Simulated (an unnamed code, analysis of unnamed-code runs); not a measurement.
# A defect in a sheet: V_Cl (site 1) in monolayer YCl3

Question: what does V_Cl (site 1) cost in monolayer YCl3, which spin state does it take, and where do its states lie against the vacuum level? Model: a cell of 32 host atoms with 1 Cl taken out, with vacuum above and below.

Program: the unnamed code. Level of theory: plane-wave PAW DFT, PBE; supercells relaxed in a periodic cell with vacuum, the primitive cell and the final single points with the Coulomb interaction cut along the normal. Results are calculated unless marked as measured.

This is a report of a sequence of runs, with most program output left out.

## (1) The structure

The cell holds 31 atoms: 8 Y and 23 Cl. Its edges and angles: a = 13.959 Å, b = 13.959 Å, c = 33.000 Å, α = 90.0°, β = 90.0°, γ = 119.9°. It derives from YCl3 (YCl3 monolayer (from C2/m)), repeated 2×2×1. Vacuum lies along c. Nearest the centre at fractional (0.498, 0.498, 0.545): Y9 at 2.66 Å, Y18 at 2.66 Å, Cl6 at 3.47 Å, Cl5 at 3.80 Å, Cl4 at 3.80 Å, Cl20 at 3.80 Å, Cl13 at 3.80 Å, Cl31 at 3.98 Å.

Structure file:

```xyz
31
Lattice="13.9585 -0.0168 0.0000 -6.9537 12.1032 0.0000 0.0000 0.0000 33.0000" Properties=species:S:1:pos:R:3
Y     4.7853    0.2248   16.5000
Y    -2.1838    4.2638   16.5000
Cl   -0.0142   -0.0245   17.9989
Cl   -0.0028    4.5150   17.9981
Cl    3.9189    2.2421   17.9981
Cl    2.6156    4.5131   15.0011
Cl   -1.3175    2.2465   15.0019
Cl    2.6042   -0.0264   15.0019
Y     1.3084    6.2764   16.5000
Y    -5.6607   10.3154   16.5000
Cl   -3.4910    6.0271   17.9989
Cl   -3.4796   10.5666   17.9981
Cl    0.4421    8.2937   17.9981
Cl   -0.8612   10.5647   15.0011
Cl   -4.7943    8.2981   15.0019
Cl   -0.8726    6.0252   15.0019
Y    11.7645    0.2164   16.5000
Y     4.7954    4.2554   16.5000
Cl    6.9650   -0.0329   17.9989
Cl    6.9765    4.5066   17.9981
Cl   10.8982    2.2337   17.9981
Cl    9.5949    4.5047   15.0011
Cl    5.6618    2.2381   15.0019
Cl    9.5835   -0.0348   15.0019
Y     8.2877    6.2680   16.5000
Y     1.3186   10.3070   16.5000
Cl    3.4997   10.5582   17.9981
Cl    7.4213    8.2853   17.9981
Cl    6.1181   10.5563   15.0011
Cl    2.1849    8.2897   15.0019
Cl    6.1066    6.0168   15.0019
```

The cell's shortest repeat is 14.0 Å.

## (2) The perfect sheet

One layer is cut from the bulk crystal and relaxed, atoms and in-plane cell, with the Coulomb interaction cut along the normal so that the layer doesn't feel its images.

File cell/input.yaml:

```yaml
crystal:
  lattice:
    - [6.900181, 0.0, 0.0]
    - [-3.430243, 5.987147, 0.0]
    - [0.0, 0.0, 26.970055]
  atoms:
    - { symbol: "Y", position: [0.705377, 0.037377, 0.5] }
    - { symbol: "Y", position: [0.037377, 0.705377, 0.5] }
    - { symbol: Cl, position: [0.0, 0.0, 0.5550621] }
    - { symbol: Cl, position: [0.3833346, 0.7413346, 0.5535016] }
    - { symbol: Cl, position: [0.7413346, 0.3833346, 0.5535016] }
    - { symbol: Cl, position: [0.742754, 0.742754, 0.4449379] }
    - { symbol: Cl, position: [0.0014194, 0.3594194, 0.4464984] }
    - { symbol: Cl, position: [0.3594194, 0.0014194, 0.4464984] }
  periodic: [true, true, false]
basis:
  ecutwfc: 420
  xc_grid: 2
hamiltonian:
  xc: pbe
kpoints:
  mp_grid: { grid: [6, 6, 1] }
scf:
  occupations: { method: fermi_dirac, width: 0.02 }
  max_iter: 80
relax:
  f_tol: 0.005
  max_steps: 60
  cell: {}
output:
  forces: true
checkpoint:
  write: "../cell.run"
  compress: false
  write_wavefunctions: false
  write_every: 100000
```

Command:

```
> dft run input.yaml --threads 4 --pin off --max-ram 15073MiB --backend cpu --events-out ev --progress --plain --runs-dir out
```

Wall time 52 s (4 threads of Arm Neoverse V1, shared host); peak memory 1.9 GiB.

The in-plane vectors went from 6.900 and 6.900 Å, as in the bulk, to 6.979 and 6.979 Å; the layer is 3.00 Å thick between its outer atoms.

## (3) Does the sheet stay flat and symmetric?

The defect-free supercell is relaxed from atoms displaced by 0.08 Å at random. A buckling or a charge-density wave of the sheet itself would otherwise be counted to the defect.

File pristine.relax/input.yaml:

```yaml
crystal:
  lattice:
    - [13.9585118253, -0.0167843072, 0.0]
    - [-6.9536694176, 12.1031737871, 0.0]
    - [0.0, 0.0, 15.0]
  atoms:
    - { symbol: "Y", position: [0.352316121, 0.019060879, 0.5] }
    - { symbol: "Y", position: [0.019060879, 0.352316121, 0.5] }
    - { symbol: Cl, position: [-0.0020282983, -0.0020282983, 0.5999265793] }
    - { symbol: Cl, position: [0.1857672228, 0.3732984187, 0.599876373] }
    - { symbol: Cl, position: [0.3732984187, 0.1857672228, 0.599876373] }
    - { symbol: Cl, position: [0.3734052983, 0.3734052983, 0.4000734207] }
    - { symbol: Cl, position: [-0.0019214187, 0.1856097772, 0.400123627] }
    - { symbol: Cl, position: [0.1856097772, -0.0019214187, 0.400123627] }
    - { symbol: "Y", position: [0.352316121, 0.519060879, 0.5] }
    - { symbol: "Y", position: [0.019060879, 0.852316121, 0.5] }
    - { symbol: Cl, position: [-0.0020282983, 0.4979717017, 0.5999265793] }
    - { symbol: Cl, position: [0.1857672228, 0.8732984187, 0.599876373] }
    - { symbol: Cl, position: [0.3732984187, 0.6857672228, 0.599876373] }
    - { symbol: Cl, position: [0.3734052983, 0.8734052983, 0.4000734207] }
    - { symbol: Cl, position: [-0.0019214187, 0.6856097772, 0.400123627] }
    - { symbol: Cl, position: [0.1856097772, 0.4980785813, 0.400123627] }
    - { symbol: "Y", position: [0.852316121, 0.019060879, 0.5] }
    - { symbol: "Y", position: [0.519060879, 0.352316121, 0.5] }
    - { symbol: Cl, position: [0.4979717017, -0.0020282983, 0.5999265793] }
    - { symbol: Cl, position: [0.6857672228, 0.3732984187, 0.599876373] }
    - { symbol: Cl, position: [0.8732984187, 0.1857672228, 0.599876373] }
    - { symbol: Cl, position: [0.8734052983, 0.3734052983, 0.4000734207] }
    - { symbol: Cl, position: [0.4980785813, 0.1856097772, 0.400123627] }
    - { symbol: Cl, position: [0.6856097772, -0.0019214187, 0.400123627] }
    - { symbol: "Y", position: [0.852316121, 0.519060879, 0.5] }
    - { symbol: "Y", position: [0.519060879, 0.852316121, 0.5] }
    - { symbol: Cl, position: [0.4979717017, 0.4979717017, 0.5999265793] }
    - { symbol: Cl, position: [0.6857672228, 0.8732984187, 0.599876373] }
    - { symbol: Cl, position: [0.8732984187, 0.6857672228, 0.599876373] }
    - { symbol: Cl, position: [0.8734052983, 0.8734052983, 0.4000734207] }
    - { symbol: Cl, position: [0.4980785813, 0.6856097772, 0.400123627] }
    - { symbol: Cl, position: [0.6856097772, 0.4980785813, 0.400123627] }
basis:
  ecutwfc: 420
  xc_grid: 2
hamiltonian:
  xc: pbe
kpoints:
  mp_grid: { grid: [1, 1, 1] }
scf:
  occupations: { method: fermi_dirac, width: 0.01 }
  max_iter: 80
output:
  forces: true
relax:
  f_tol: 0.015
  max_steps: 100
  random_displacement: { amplitude: 0.08, seed: 6212 }
```

Run time: 27 s. Hardware: 4 threads; peak memory 1.8 GiB.

At the zone centre alone the symmetric supercell lies within 1 meV an atom of the primitive cell's dense mesh.

It returns to the energy of the symmetric cell, so the symmetric sheet is kept as the host.

## (4) Band edges against the vacuum level

With the interaction cut along the normal, the potential far from the sheet is the zero of energy, so band edges and defect states of different cells share one scale, as long as a cell has no dipole along the normal.

File host/input.yaml:

```yaml
crystal:
  lattice:
    - [6.9792559126, -0.0083921536, 0.0]
    - [-3.4768347088, 6.0515868935, 0.0]
    - [0.0, 0.0, 33.0]
  atoms:
    - { symbol: "Y", position: [0.7046322419, 0.0381217581, 0.5] }
    - { symbol: "Y", position: [0.0381217581, 0.7046322419, 0.5] }
    - { symbol: Cl, position: [-0.0040565965, -0.0040565965, 0.5454211724] }
    - { symbol: Cl, position: [0.3715344456, 0.7465968374, 0.5453983513] }
    - { symbol: Cl, position: [0.7465968374, 0.3715344456, 0.5453983513] }
    - { symbol: Cl, position: [0.7468105965, 0.7468105965, 0.4545788276] }
    - { symbol: Cl, position: [-0.0038428374, 0.3712195544, 0.4546016487] }
    - { symbol: Cl, position: [0.3712195544, -0.0038428374, 0.4546016487] }
  periodic: [true, true, false]
basis:
  ecutwfc: 420
  xc_grid: 2
hamiltonian:
  xc: pbe
kpoints:
  mp_grid: { grid: [2, 2, 1] }
  band_path: { path: [VBM, CBM], npoints: 1 }
scf:
  occupations: { method: fixed }
  max_iter: 80
output:
  forces: true
  eigenvalues: true
  write_potential: true
  volumetric_format: npy
```

The job ended after 28 s (4 threads; peak memory 1.6 GiB).

The band edges were searched for over the zone, on the density of this mesh. The valence top lies 8.39 eV and the conduction bottom 3.27 eV below the vacuum level: a gap of 5.12 eV.

## (5) Relaxing the neutral defect

Atoms start from random displacements, so no symmetry is imposed. The relaxation runs in a plain periodic cell, 17 Å high against 33 Å with the cut-off, with 14 Å between the perfect sheet and its image; that is cheaper, but a defect with a dipole feels the field of its images there. The electron count is odd, and the moment is held at 1 μB.

File q0_M1.relax/input.yaml:

```yaml
crystal:
  lattice:
    - [13.95851183, -0.01678431, 0.0]
    - [-6.95366942, 12.10317379, 0.0]
    - [0.0, 0.0, 17.0]
  atoms:
    - { symbol: "Y", position: [0.35231612, 0.01906088, 0.5] }
    - { symbol: "Y", position: [0.01906088, 0.35231612, 0.5] }
    - { symbol: Cl, position: [-0.0020283, -0.0020283, 0.58817051] }
    - { symbol: Cl, position: [0.18576722, 0.37329842, 0.58812621] }
    - { symbol: Cl, position: [0.37329842, 0.18576722, 0.58812621] }
    - { symbol: Cl, position: [0.3734053, 0.3734053, 0.41182949] }
    - { symbol: Cl, position: [-0.00192142, 0.18560978, 0.41187379] }
    - { symbol: Cl, position: [0.18560978, -0.00192142, 0.41187379] }
    - { symbol: "Y", position: [0.35231612, 0.51906088, 0.5] }
    - { symbol: "Y", position: [0.01906088, 0.85231612, 0.5] }
    - { symbol: Cl, position: [-0.0020283, 0.4979717, 0.58817051] }
    - { symbol: Cl, position: [0.18576722, 0.87329842, 0.58812621] }
    - { symbol: Cl, position: [0.37329842, 0.68576722, 0.58812621] }
    - { symbol: Cl, position: [0.3734053, 0.8734053, 0.41182949] }
    - { symbol: Cl, position: [-0.00192142, 0.68560978, 0.41187379] }
    - { symbol: Cl, position: [0.18560978, 0.49807858, 0.41187379] }
    - { symbol: "Y", position: [0.85231612, 0.01906088, 0.5] }
    - { symbol: "Y", position: [0.51906088, 0.35231612, 0.5] }
    - { symbol: Cl, position: [0.4979717, -0.0020283, 0.58817051] }
    - { symbol: Cl, position: [0.68576722, 0.37329842, 0.58812621] }
    - { symbol: Cl, position: [0.87329842, 0.18576722, 0.58812621] }
    - { symbol: Cl, position: [0.8734053, 0.3734053, 0.41182949] }
    - { symbol: Cl, position: [0.49807858, 0.18560978, 0.41187379] }
    - { symbol: Cl, position: [0.68560978, -0.00192142, 0.41187379] }
    - { symbol: "Y", position: [0.85231612, 0.51906088, 0.5] }
    - { symbol: "Y", position: [0.51906088, 0.85231612, 0.5] }
    - { symbol: Cl, position: [0.68576722, 0.87329842, 0.58812621] }
    - { symbol: Cl, position: [0.87329842, 0.68576722, 0.58812621] }
    - { symbol: Cl, position: [0.8734053, 0.8734053, 0.41182949] }
    - { symbol: Cl, position: [0.49807858, 0.68560978, 0.41187379] }
    - { symbol: Cl, position: [0.68560978, 0.49807858, 0.41187379] }
basis:
  ecutwfc: 420
  xc_grid: 2
hamiltonian:
  xc: pbe
kpoints:
  mp_grid: { grid: [1, 1, 1] }
magnetization:
  spin_polarized: true
  initial_magnetization: 1
  spin_locking: { lock_magnetization: hard }
scf:
  occupations: { method: fixed }
  max_iter: 80
output:
  forces: true
relax:
  f_tol: 0.02
  max_steps: 80
  random_displacement: { amplitude: 0.03, seed: 6162 }
```

The job ended after 87 s (4 threads; peak memory 2.9 GiB; 5.7 min of CPU time).

In the next tables energies count from the displaced start, and moves from the positions in the input.

Step by step:

```csv
step,energy less that of the first step (eV),largest force component (eV/Å)
1,0.0000,0.4188
2,-0.0992,0.3071
3,-0.1561,0.0647
4,-0.1597,0.0215
5,-0.1600,0.0046
```

The atoms that moved most (Å, from the sites as typed, ahead of the random displacement, the mean shift of all atoms taken out):

```csv
atom,dx,dy,dz,length
Cl13,0.309,-0.161,0.058,0.353
Cl20,-0.291,0.189,0.060,0.352
Cl6,0.006,0.005,-0.294,0.294
Y9,0.063,-0.081,-0.173,0.202
Y18,-0.099,0.015,-0.171,0.198
Cl14,0.015,-0.094,0.103,0.140
Cl22,-0.089,-0.031,0.102,0.139
Cl4,0.076,-0.020,-0.088,0.118
```

Final coordinates:

```xyz
31
Lattice="13.9585 -0.0168 0.0000 -6.9537 12.1032 0.0000 0.0000 0.0000 17.0000" Properties=species:S:1:pos:R:3
Y     4.8108    0.2298    8.5169
Y    -2.1917    4.2880    8.5153
Cl    0.0155    0.0284   10.0081
Cl    0.0740    4.4963    9.9147
Cl    3.8700    2.2991    9.9191
Cl    2.6222    4.5191    6.7121
Cl   -1.3861    2.2599    6.9938
Cl    2.6500   -0.0774    6.9956
Y     1.3726    6.1964    8.3312
Y    -5.6465   10.3351    8.5362
Cl   -3.5222    6.0253   10.0364
Cl   -3.4793   10.6178   10.0487
Cl    0.7519    8.1337   10.0606
Cl   -0.8455   10.4713    7.1085
Cl   -4.8144    8.2800    7.0670
Cl   -0.8847    5.9688    6.9331
Y    11.7732    0.2378    8.5357
Y     4.6970    4.2710    8.3339
Cl    6.9793   -0.0635   10.0375
Cl    6.6866    4.6969   10.0625
Cl   10.9411    2.2595   10.0470
Cl    9.5064    4.4742    7.1075
Cl    5.6178    2.1989    6.9336
Cl    9.5765   -0.0625    7.0664
Y     8.2207    6.2815    8.5731
Y     1.3629   10.2536    8.5723
Cl    3.5398   10.5831   10.0651
Cl    7.4243    8.3340   10.0662
Cl    6.1274   10.5724    7.0427
Cl    2.2824    8.3011    6.9988
Cl    6.0677    6.1096    7.0019
```

Neighbours of the ideal centre at the end:

| atom | distance (Å) |
| --- | --- |
| Y18 | 2.700 |
| Y9 | 2.700 |
| Cl13 | 3.459 |
| Cl20 | 3.461 |
| Cl6 | 3.715 |
| Cl4 | 3.739 |
| Cl5 | 3.740 |
| Cl31 | 3.955 |
| Cl30 | 3.958 |

With the common shift of the atoms taken out, the largest displacement is 0.35 Å, and the sheet with its defect is 0.36 Å thicker than the perfect one.

[end of part 1 of 2]

[Logs are printed without paths, hosts, clocks, repeated set-up lines and the standing remarks that a program may print on its own settings, such as how far it seeks lower states.]

[Hosts, paths, dates, database ids (printed as entryN), source tags and the programs' standing remarks are cut or masked in the printed files.]

[Maps of the electrostatic potential energy from the unnamed code leave out the sawtooth potential of an applied field or a dipole correction, so their vacuum need not be flat.]
